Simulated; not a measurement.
# Collinear magnetic orders of HoB2C2

Aim: find out whether HoB2C2 carries moments, and which collinear order costs least.

Calculated with an electronic-structure code; PBE with U = 6 eV on Ho f; plane-wave spin-polarised DFT, collinear, default PAW files, self-consistent single point.

Report form: the programs' logs are mostly left out.

In doubt: a part-filled 4f shell, where there is one, can sit in one of many states, so energies may not be the lowest and differences between runs may mislead.

## Step 1: The structure

It takes space group P4/mbm (No. 127, tetragonal). The conventional cell has a = 5.341 Å, b = 5.341 Å, c = 3.536 Å, α = 90.00°, β = 90.00°, γ = 90.00°. Ho has 8 C at 2.67 Å and 8 B at 2.72 Å nearest. B has 3 C at 1.52 to 1.60 Å and 1 B at 2.08 Å and 4 Ho at 2.72 Å nearest. Nearest to C lie 3 B at 1.52 to 1.60 Å and 1 C at 2.45 Å and 4 Ho at 2.67 Å. Farther neighbours are not listed.

As a file:

```cif
data_structure
_symmetry_space_group_name_H-M 'P 1'
_symmetry_Int_Tables_number 1
_cell_length_a 5.3414
_cell_length_b 5.3414
_cell_length_c 3.5361
_cell_angle_alpha 90.000
_cell_angle_beta 90.000
_cell_angle_gamma 90.000
_cell_volume 100.89
loop_
_atom_site_label
_atom_site_type_symbol
_atom_site_fract_x
_atom_site_fract_y
_atom_site_fract_z
_atom_site_occupancy
Ho1 Ho 0.00000 0.00000 0.00000 1
Ho2 Ho 0.50000 0.50000 0.00000 1
B3 B 0.36260 0.86260 0.50000 1
B4 B 0.13740 0.36260 0.50000 1
B5 B 0.63740 0.13740 0.50000 1
B6 B 0.86260 0.63740 0.50000 1
C7 C 0.16200 0.66200 0.50000 1
C8 C 0.33800 0.16200 0.50000 1
C9 C 0.83800 0.33800 0.50000 1
C10 C 0.66200 0.83800 0.50000 1
```

## Step 2: Run 1 (ferro ++)

The first start has every moment pointing the same way.

Contents of input.yaml:

```yaml
crystal:
  lattice:
    - [5.3414, 0.0, 0.0]
    - [0.0, 5.3414, 0.0]
    - [0.0, 0.0, 3.5361]
  atoms:
    - { symbol: Ho, position: [0.0, 0.0, 0.0], spin: 4.0 }
    - { symbol: Ho, position: [0.5, 0.5, 0.0], spin: 4.0 }
    - { symbol: B, position: [0.3626, 0.8626, 0.5] }
    - { symbol: B, position: [0.1374, 0.3626, 0.5] }
    - { symbol: B, position: [0.6374, 0.1374, 0.5] }
    - { symbol: B, position: [0.8626, 0.6374, 0.5] }
    - { symbol: C, position: [0.162, 0.662, 0.5] }
    - { symbol: C, position: [0.338, 0.162, 0.5] }
    - { symbol: C, position: [0.838, 0.338, 0.5] }
    - { symbol: C, position: [0.662, 0.838, 0.5] }
magnetization:
  spin_polarized: true
kpoints:
  mp_grid: { grid: [8, 8, 12] }
hamiltonian:
  xc: pbe
  hubbard: { sites: [{ species: Ho, l: f, u_eff: 6.0 }] }
scf:
  occupations: { method: fermi_dirac, width: 0.05 }
checkpoint:
  write: ground.run
  compress: false
  write_wavefunctions: false
  write_every: 100000
```

Launch:

```bash
$ dft run input.yaml --threads 4 --pin off --max-ram 15360MiB --backend cpu --events-out ev --progress --plain --runs-dir out
```

The job ended after 1.9 min (4 threads of Arm Neoverse V1, shared host; peak memory 1.5 GiB; 7.4 min of CPU time).

Site moment by atom:

```
atom  site moment (μB)
 Ho1              3.99
 Ho2              3.99
  B3              0.00
  B4              0.00
  B5              0.00
  B6              0.00
  C7              0.00
  C8              0.00
  C9              0.00
 C10              0.00
```

The run ends ferromagnetic, with moments up to 3.99 μB.

## Step 3: Order 2, typed as antiferro +−

Now an order with opposed moments, at the same cutoff and smearing.

To compare like with like, the orbital state of the lowest run so far is carried over.

Contents of input.yaml:

```yaml
crystal:
  lattice:
    - [5.3414, 0.0, 0.0]
    - [0.0, 5.3414, 0.0]
    - [0.0, 0.0, 3.5361]
  atoms:
    - { symbol: Ho, position: [0.0, 0.0, 0.0], spin: 4.0 }
    - { symbol: Ho, position: [0.5, 0.5, 0.0], spin: -4.0 }
    - { symbol: B, position: [0.3626, 0.8626, 0.5] }
    - { symbol: B, position: [0.1374, 0.3626, 0.5] }
    - { symbol: B, position: [0.6374, 0.1374, 0.5] }
    - { symbol: B, position: [0.8626, 0.6374, 0.5] }
    - { symbol: C, position: [0.162, 0.662, 0.5] }
    - { symbol: C, position: [0.338, 0.162, 0.5] }
    - { symbol: C, position: [0.838, 0.338, 0.5] }
    - { symbol: C, position: [0.662, 0.838, 0.5] }
magnetization:
  spin_polarized: true
kpoints:
  mp_grid: { grid: [8, 8, 12] }
hamiltonian:
  xc: pbe
  hubbard:
    occupation_matrices:
      a0_more:
        matrix:
          - [0.9967, 0.0, 0.0, 0.0002, -0.0002, 0.0, 0.0]
          - [0.0, 0.9972, -0.0002, 0.0, 0.0, 0.0, -0.0001]
          - [0.0, -0.0002, 0.9968, 0.0, 0.0, -0.0002, -0.0001]
          - [0.0002, 0.0, 0.0, 0.9965, -0.0002, 0.0, 0.0]
          - [-0.0002, 0.0, 0.0, -0.0002, 0.9966, 0.0, 0.0]
          - [0.0, 0.0, -0.0002, 0.0, 0.0, 0.9966, 0.0003]
          - [0.0, -0.0001, -0.0001, 0.0, 0.0, 0.0003, 0.9963]
      a0_less:
        matrix:
          - [0.2882, 0.0, 0.0, 0.3527, -0.2684, 0.0, 0.0]
          - [0.0, 0.8992, -0.2562, 0.0, 0.0, -0.0306, -0.147]
          - [0.0, -0.2562, 0.2247, 0.0, 0.0, -0.2838, -0.1498]
          - [0.3527, 0.0, 0.0, 0.4678, -0.3329, 0.0, 0.0]
          - [-0.2684, 0.0, 0.0, -0.3329, 0.281, 0.0, 0.0]
          - [0.0, -0.0306, -0.2838, 0.0, 0.0, 0.6026, 0.3912]
          - [0.0, -0.147, -0.1498, 0.0, 0.0, 0.3912, 0.285]
      a1_more:
        matrix:
          - [0.9967, 0.0, 0.0, -0.0002, -0.0002, 0.0, 0.0]
          - [0.0, 0.9968, -0.0002, 0.0, 0.0, 0.0001, 0.0002]
          - [0.0, -0.0002, 0.9972, 0.0, 0.0, 0.0001, 0.0]
          - [-0.0002, 0.0, 0.0, 0.9965, 0.0002, 0.0, 0.0]
          - [-0.0002, 0.0, 0.0, 0.0002, 0.9966, 0.0, 0.0]
          - [0.0, 0.0001, 0.0001, 0.0, 0.0, 0.9963, 0.0003]
          - [0.0, 0.0002, 0.0, 0.0, 0.0, 0.0003, 0.9966]
      a1_less:
        matrix:
          - [0.2882, 0.0, 0.0, -0.3527, -0.2684, 0.0, 0.0]
          - [0.0, 0.2247, -0.2562, 0.0, 0.0, 0.1498, 0.2838]
          - [0.0, -0.2562, 0.8992, 0.0, 0.0, 0.147, 0.0306]
          - [-0.3527, 0.0, 0.0, 0.4678, 0.3329, 0.0, 0.0]
          - [-0.2684, 0.0, 0.0, 0.3329, 0.281, 0.0, 0.0]
          - [0.0, 0.1498, 0.147, 0.0, 0.0, 0.285, 0.3912]
          - [0.0, 0.2838, 0.0306, 0.0, 0.0, 0.3912, 0.6026]
    sites:
      - { site: 0, l: f, u_eff: 6.0, starting_ns: [{ spin: up, occupation_matrix: a0_more }, { spin: down, occupation_matrix: a0_less }] }
      - { site: 1, l: f, u_eff: 6.0, starting_ns: [{ spin: up, occupation_matrix: a1_less }, { spin: down, occupation_matrix: a1_more }] }
scf:
  occupations: { method: fermi_dirac, width: 0.05 }
  lower_state_search: "off"
checkpoint:
  write: ground.run
  compress: false
  write_wavefunctions: false
  write_every: 100000
```

It took 68 s on 4 threads; peak memory 2.1 GiB.

Site moment by atom:

```
atom  site moment (μB)
 Ho1              4.00
 Ho2             -4.00
  B3              0.00
  B4              0.00
  B5              0.00
  B6              0.00
  C7              0.00
  C8              0.00
  C9              0.00
 C10              0.00
```

The run ends antiferromagnetic, with moments up to 4.00 μB, 0.423 meV an atom below the first run in free energy.

## Step 4: Start 3: antiferro q=(0,0,1/2) +−+−

Wavevectors q are in fractions of the reciprocal vectors of the first cell as typed.

To compare like with like, the orbital state of the lowest run so far is carried over.

This order needs a doubled cell of 20 atoms.

Contents of input.yaml:

```yaml
crystal:
  lattice:
    - [5.3414, 0.0, 0.0]
    - [0.0, 5.3414, 0.0]
    - [0.0, 0.0, 7.0722]
  atoms:
    - { symbol: Ho, position: [0.0, 0.0, 0.0], spin: 4.0 }
    - { symbol: Ho, position: [0.0, 0.0, 0.5], spin: -4.0 }
    - { symbol: Ho, position: [0.5, 0.5, 0.0], spin: 4.0 }
    - { symbol: Ho, position: [0.5, 0.5, 0.5], spin: -4.0 }
    - { symbol: B, position: [0.3626, 0.8626, 0.25] }
    - { symbol: B, position: [0.3626, 0.8626, 0.75] }
    - { symbol: B, position: [0.1374, 0.3626, 0.25] }
    - { symbol: B, position: [0.1374, 0.3626, 0.75] }
    - { symbol: B, position: [0.6374, 0.1374, 0.25] }
    - { symbol: B, position: [0.6374, 0.1374, 0.75] }
    - { symbol: B, position: [0.8626, 0.6374, 0.25] }
    - { symbol: B, position: [0.8626, 0.6374, 0.75] }
    - { symbol: C, position: [0.162, 0.662, 0.25] }
    - { symbol: C, position: [0.162, 0.662, 0.75] }
    - { symbol: C, position: [0.338, 0.162, 0.25] }
    - { symbol: C, position: [0.338, 0.162, 0.75] }
    - { symbol: C, position: [0.838, 0.338, 0.25] }
    - { symbol: C, position: [0.838, 0.338, 0.75] }
    - { symbol: C, position: [0.662, 0.838, 0.25] }
    - { symbol: C, position: [0.662, 0.838, 0.75] }
magnetization:
  spin_polarized: true
kpoints:
  mp_grid: { grid: [8, 8, 6] }
hamiltonian:
  xc: pbe
  hubbard:
    occupation_matrices:
      a0_more:
        matrix:
          - [0.9967, 0.0, 0.0, 0.0002, -0.0002, 0.0, 0.0]
          - [0.0, 0.9972, -0.0002, 0.0, 0.0, 0.0, -0.0001]
          - [0.0, -0.0002, 0.9968, 0.0, 0.0, -0.0002, -0.0001]
          - [0.0002, 0.0, 0.0, 0.9965, -0.0002, 0.0, 0.0]
          - [-0.0002, 0.0, 0.0, -0.0002, 0.9966, 0.0, 0.0]
          - [0.0, 0.0, -0.0002, 0.0, 0.0, 0.9965, 0.0003]
          - [0.0, -0.0001, -0.0001, 0.0, 0.0, 0.0003, 0.9963]
      a0_less:
        matrix:
          - [0.2865, 0.0, 0.0, 0.3522, -0.2681, 0.0, 0.0]
          - [0.0, 0.8991, -0.2563, 0.0, 0.0, -0.0304, -0.1474]
          - [0.0, -0.2563, 0.2254, 0.0, 0.0, -0.2836, -0.1497]
          - [0.3522, 0.0, 0.0, 0.469, -0.3334, 0.0, 0.0]
          - [-0.2681, 0.0, 0.0, -0.3334, 0.2816, 0.0, 0.0]
          - [0.0, -0.0304, -0.2836, 0.0, 0.0, 0.6033, 0.391]
          - [0.0, -0.1474, -0.1497, 0.0, 0.0, 0.391, 0.2842]
      a1_more:
        matrix:
          - [0.9967, 0.0, 0.0, -0.0002, -0.0002, 0.0, 0.0]
          - [0.0, 0.9968, -0.0002, 0.0, 0.0, 0.0001, 0.0002]
          - [0.0, -0.0002, 0.9972, 0.0, 0.0, 0.0001, 0.0]
          - [-0.0002, 0.0, 0.0, 0.9965, 0.0002, 0.0, 0.0]
          - [-0.0002, 0.0, 0.0, 0.0002, 0.9966, 0.0, 0.0]
          - [0.0, 0.0001, 0.0001, 0.0, 0.0, 0.9963, 0.0003]
          - [0.0, 0.0002, 0.0, 0.0, 0.0, 0.0003, 0.9965]
      a1_less:
        matrix:
          - [0.2865, 0.0, 0.0, -0.3522, -0.2681, 0.0, 0.0]
          - [0.0, 0.2254, -0.2563, 0.0, 0.0, 0.1497, 0.2836]
          - [0.0, -0.2563, 0.8991, 0.0, 0.0, 0.1474, 0.0304]
          - [-0.3522, 0.0, 0.0, 0.469, 0.3334, 0.0, 0.0]
          - [-0.2681, 0.0, 0.0, 0.3334, 0.2816, 0.0, 0.0]
          - [0.0, 0.1497, 0.1474, 0.0, 0.0, 0.2842, 0.391]
          - [0.0, 0.2836, 0.0304, 0.0, 0.0, 0.391, 0.6033]
    sites:
      - { site: 0, l: f, u_eff: 6.0, starting_ns: [{ spin: up, occupation_matrix: a0_more }, { spin: down, occupation_matrix: a0_less }] }
      - { site: 1, l: f, u_eff: 6.0, starting_ns: [{ spin: up, occupation_matrix: a0_less }, { spin: down, occupation_matrix: a0_more }] }
      - { site: 2, l: f, u_eff: 6.0, starting_ns: [{ spin: up, occupation_matrix: a1_more }, { spin: down, occupation_matrix: a1_less }] }
      - { site: 3, l: f, u_eff: 6.0, starting_ns: [{ spin: up, occupation_matrix: a1_less }, { spin: down, occupation_matrix: a1_more }] }
scf:
  occupations: { method: fermi_dirac, width: 0.05 }
  lower_state_search: "off"
checkpoint:
  write: ground.run
  compress: false
  write_wavefunctions: false
  write_every: 100000
```

The job ended after 1.7 min (4 threads; peak memory 2.8 GiB).

Site moment by atom:

```
atom  site moment (μB)
 Ho1              3.99
 Ho2             -3.99
 Ho3              3.99
 Ho4             -3.99
  B5              0.00
  B6              0.00
  B7              0.00
  B8              0.00
  B9              0.00
 B10              0.00
 B11              0.00
 B12              0.00
 C13              0.00
 C14              0.00
 C15              0.00
 C16              0.00
 C17              0.00
 C18              0.00
 C19              0.00
 C20              0.00
```

The run ends antiferromagnetic, with moments up to 3.99 μB, 0.110 meV an atom above the first run in free energy.

## Step 5: Order 4, typed as antiferro q=(1/2,1/2,0) +−+−

The density is converged from the given moments; the state reached depends on that start.

To compare like with like, the orbital state of the lowest run so far is carried over.

The cell is doubled to 20 atoms to hold this order.

This run holds the same structure in another cell (a 5.341 → 10.683 Å, b 5.341 → 7.554 Å, c 7.072 → 3.536 Å, γ 90.0 → 45.0°).

input.yaml, the sections that differ from step 4:

```yaml
crystal:
  lattice:
    - [10.6828, 0.0, 0.0]
    - [5.3414, 5.3414, 0.0]
    - [0.0, 0.0, 3.5361]
  atoms:
    - { symbol: Ho, position: [0.0, 0.0, 0.0], spin: 4.0 }
    - { symbol: Ho, position: [0.5, 0.0, 0.0], spin: -4.0 }
    - { symbol: Ho, position: [0.0, 0.5, 0.0], spin: 4.0 }
    - { symbol: Ho, position: [0.5, 0.5, 0.0], spin: -4.0 }
    - { symbol: B, position: [0.75, 0.8626, 0.5] }
    - { symbol: B, position: [0.25, 0.8626, 0.5] }
    - { symbol: B, position: [0.8874, 0.3626, 0.5] }
    - { symbol: B, position: [0.3874, 0.3626, 0.5] }
    - { symbol: B, position: [0.25, 0.1374, 0.5] }
    - { symbol: B, position: [0.75, 0.1374, 0.5] }
    - { symbol: B, position: [0.1126, 0.6374, 0.5] }
    - { symbol: B, position: [0.6126, 0.6374, 0.5] }
    - { symbol: C, position: [0.75, 0.662, 0.5] }
    - { symbol: C, position: [0.25, 0.662, 0.5] }
    - { symbol: C, position: [0.088, 0.162, 0.5] }
    - { symbol: C, position: [0.588, 0.162, 0.5] }
    - { symbol: C, position: [0.25, 0.338, 0.5] }
    - { symbol: C, position: [0.75, 0.338, 0.5] }
    - { symbol: C, position: [0.912, 0.838, 0.5] }
    - { symbol: C, position: [0.412, 0.838, 0.5] }
kpoints:
  mp_grid: { grid: [4, 8, 12] }
# magnetization, hamiltonian, scf, checkpoint: as in step 4
```

Elapsed: 87 s, on 4 threads; peak memory 3 GiB; 5.8 min of CPU time.

The run ends antiferromagnetic, with moments up to 3.99 μB, 0.0619 meV an atom above the first run in free energy.

## Step 6: Run 5 (antiferro q=(0,1/2,0) +−+−)

A self-consistent run from these starting moments shows which magnetic state they lead to.

The shells start from the occupation matrices of the lowest run so far, in the hope that the orders share one orbital state.

This order needs a doubled cell of 20 atoms.

This run holds the same structure in another cell (a 10.683 → 5.341 Å, b 7.554 → 10.683 Å, γ 45.0 → 90.0°).

input.yaml, the sections that differ from step 5:

```yaml
crystal:
  lattice:
    - [5.3414, 0.0, 0.0]
    - [0.0, 10.6828, 0.0]
    - [0.0, 0.0, 3.5361]
  atoms:
    - { symbol: Ho, position: [0.0, 0.0, 0.0], spin: 4.0 }
    - { symbol: Ho, position: [0.0, 0.5, 0.0], spin: -4.0 }
    - { symbol: Ho, position: [0.5, 0.25, 0.0], spin: 4.0 }
    - { symbol: Ho, position: [0.5, 0.75, 0.0], spin: -4.0 }
    - { symbol: B, position: [0.3626, 0.4313, 0.5] }
    - { symbol: B, position: [0.3626, 0.9313, 0.5] }
    - { symbol: B, position: [0.1374, 0.1813, 0.5] }
    - { symbol: B, position: [0.1374, 0.6813, 0.5] }
    - { symbol: B, position: [0.6374, 0.0687, 0.5] }
    - { symbol: B, position: [0.6374, 0.5687, 0.5] }
    - { symbol: B, position: [0.8626, 0.3187, 0.5] }
    - { symbol: B, position: [0.8626, 0.8187, 0.5] }
    - { symbol: C, position: [0.162, 0.331, 0.5] }
    - { symbol: C, position: [0.162, 0.831, 0.5] }
    - { symbol: C, position: [0.338, 0.081, 0.5] }
    - { symbol: C, position: [0.338, 0.581, 0.5] }
    - { symbol: C, position: [0.838, 0.169, 0.5] }
    - { symbol: C, position: [0.838, 0.669, 0.5] }
    - { symbol: C, position: [0.662, 0.419, 0.5] }
    - { symbol: C, position: [0.662, 0.919, 0.5] }
kpoints:
  mp_grid: { grid: [8, 4, 12] }
# magnetization, hamiltonian, scf, checkpoint: as in step 5
```

Run time: 2.4 min. Hardware: 4 threads; peak memory 3.7 GiB.

The run ends antiferromagnetic, with moments up to 4.00 μB, 0.261 meV an atom below the first run in free energy.

[end of part 1 of 2]

[Logs and program files are shortened in this print: banners, set-up blocks, solver, clock and traceback lines can be left out without a mark of their own.]

[Logs are printed without paths, hosts, clocks, repeated set-up lines and the standing remarks that a program may print on its own settings, such as how far it seeks lower states.]

[Hosts, paths, dates, database ids (printed as entryN), source tags and the programs' standing remarks are cut or masked in the printed files.]

[Where a cell is said to come from a database of computed structures, the database is the Materials Project.]
